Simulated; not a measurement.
## AlAu, mode at q = (0, -0.5, -0.5) of 42.2i cm⁻¹, pattern of space group no. 129: energy from the parent against largest atomic shift, fitted and tested on a withheld row

System: AlAu, mode at q = (0, -0.5, -0.5) of 42.2i cm⁻¹, pattern of space group no. 129, 2 Al and 2 Au in the cell. Cell as run: a = 3.147, b = 4.451, c = 4.451 Å, angles 90.0, 90.0, 90.0°, 4 atoms. From the study “AlAu (Pm-3m): a soft mode frozen in”.

Method: DFT LDA, scalar-relativistic, plane waves, norm-conserving pseudopotentials. Settings shared by all rows: cutoff 1034.03 eV, Methfessel-Paxton occupations, smearing width 0.15 eV. Each path keeps the symmetry of its pattern, so a lower phase may lie along a pattern not tried. Spin-orbit coupling is left out, which can matter for the heavy elements here. A phonon run warned that its eigensolver left some bands unconverged in a pass.

Computed values, one withheld:

```csv
largest atomic shift (Å),energy from the parent (meV/atom)
0,0.00
0.04,-0.30
0.08,?
0.14,-2.69
0.22,-4.04
0.32,2.43
0.45,40.32
```

**Question.** Fit the rows given and predict the energy from the parent at largest atomic shift = 0.08 Å.

**Law.** Measured from the parent, where it is zero, the energy is expanded in even powers of the amplitude, as for a mode whose two signs are alike. In symbols, E = c2 u² + c4 u⁴ + c6 u⁶, with energy from the parent in meV/atom.

**Fit.** Least squares on 5 rows gives c2 = -183.497, c4 = 2157.96 and c6 = -1325.94.

```csv
largest atomic shift (Å),computed,fit,computed − fit
0.04,-0.30,-0.288,-0.012
0.14,-2.69,-2.778,0.088
0.22,-4.04,-3.976,-0.064
0.32,2.43,2.414,0.016
0.45,40.32,40.321,-0.001
```

The quadratic term is negative, so the parent is unstable along this mode; the fit's minimum lies at u = 0.211 Å, 4.01 meV/atom down.

**Prediction.** At largest atomic shift = 0.08 Å the law predicts -1.086 meV/atom. The computed value is -1.16 meV/atom, 0.074 below the prediction. The row lies between fitted rows, so this is an interpolation. The miss is 1.5 times the rms residual of the fit, 0.049.

Wall times in the study that this comes from, which may hold more runs than are used here (LDA, AlAu, cutoff 1034 eV), all on 4 threads of Arm Neoverse V1, shared host:

| run | atoms | k-mesh | q-mesh | runs | wall time |
| --- | --- | --- | --- | --- | --- |
| SCF | 2 | 6×6×6 | – | 1 | 0.79 s |
| cell relaxation | 2 | 6×6×6 | – | 1 | 4.6 s |
| cell relaxation | 2 | 12×12×12 | – | 3 | 12 to 14 s each |
| DFPT phonons | 2 | 12×12×12 | – | 1 | 28 s |
| DFPT phonons | 2 | 12×12×12 | 4×4×4 | 1 | 7.3 min |
| SCF | 4 | 12×10×10 | – | 25 | 10 s to 1.9 min each |
| cell relaxation | 4 | 12×10×10 | – | 2 | 4.8 to 7.9 min each |
| cell relaxation | 4 | 8×14×10 | – | 1 | 4.4 min |
| DFPT phonons | 4 | 8×14×10 | – | 1 | 4.2 min |
| cell relaxation | 4 | 8×8×14 | – | 1 | 4.2 min |
| DFPT phonons | 4 | 8×8×14 | – | 1 | 4.8 min |

[Logs are printed without paths, hosts, clocks, repeated set-up lines and the standing remarks that a program may print on its own settings, such as how far it seeks lower states.]

[Hosts, paths, dates, database ids (printed as entryN), source tags and the programs' standing remarks are cut or masked in the printed files.]
